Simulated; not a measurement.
In doubt: masses and optical values from hybrid runs of this build are listed as unsure (in some of the runs), which bears on the screening that GW takes from such a start.

Two G0W0 runs on BaZrO3 (Pm-3m).

```xyz
5
Lattice="4.1913 0.0000 0.0000 0.0000 4.1913 0.0000 0.0000 0.0000 4.1913" Properties=species:S:1:pos:R:3 pbc="T T T"
Ba    0.0000    0.0000    0.0000
Zr    2.0957    2.0957    2.0957
O     0.0000    2.0957    2.0957
O     2.0957    0.0000    2.0957
O     2.0957    2.0957    0.0000
```

The cell and positions come from the Crystallography Open Database and are kept as given unless a step says otherwise. Spin-orbit coupling is left out unless a run names it. PAW set soft_2, made with PBE.

The first (start PBE, 4×4×4 mesh, 472 empty bands, screening to 200 eV; 1 × NVIDIA H100 80GB HBM3 (shared by 3 runs) with 3 threads of AMD EPYC 7R13 (Zen 3), shared host) gave, on its mesh: starting gap 3.23 eV, G0W0 gap 4.73 eV, RPA ε∞ (mean) 4.73, 13 s.

The second changes start from PBE to PBE0. What does it give?

It gave: starting gap 5.47 eV, G0W0 gap 5.54 eV, RPA ε∞ (mean) 3.57, 38 s. The G0W0 gap moves by +0.82 eV, +2.23 eV from the start and −1.42 eV from the correction. Σc changes by −0.57 eV at the valence top and +0.38 eV at the conduction bottom, and Σx − Vxc between them by −2.37 eV.

Limits: not at the basis limit; no spin-orbit coupling; coarse k mesh.

[Paths, hosts, dates, memory and timing lines, banners, echoed tables and standing remarks are left out of the program output.]

[Logs are printed without paths, hosts, clocks, repeated set-up lines and the standing remarks that a program may print on its own settings, such as how far it seeks lower states.]

[Runs of the session that timed out or met a known fault of the program may be left out.]

[Cells called generated may have been cut or substituted from an entry of the Crystallography Open Database or the Materials Project.]

[Hosts, paths, dates, database ids (printed as entryN), source tags and the programs' standing remarks are cut or masked in the printed files.]
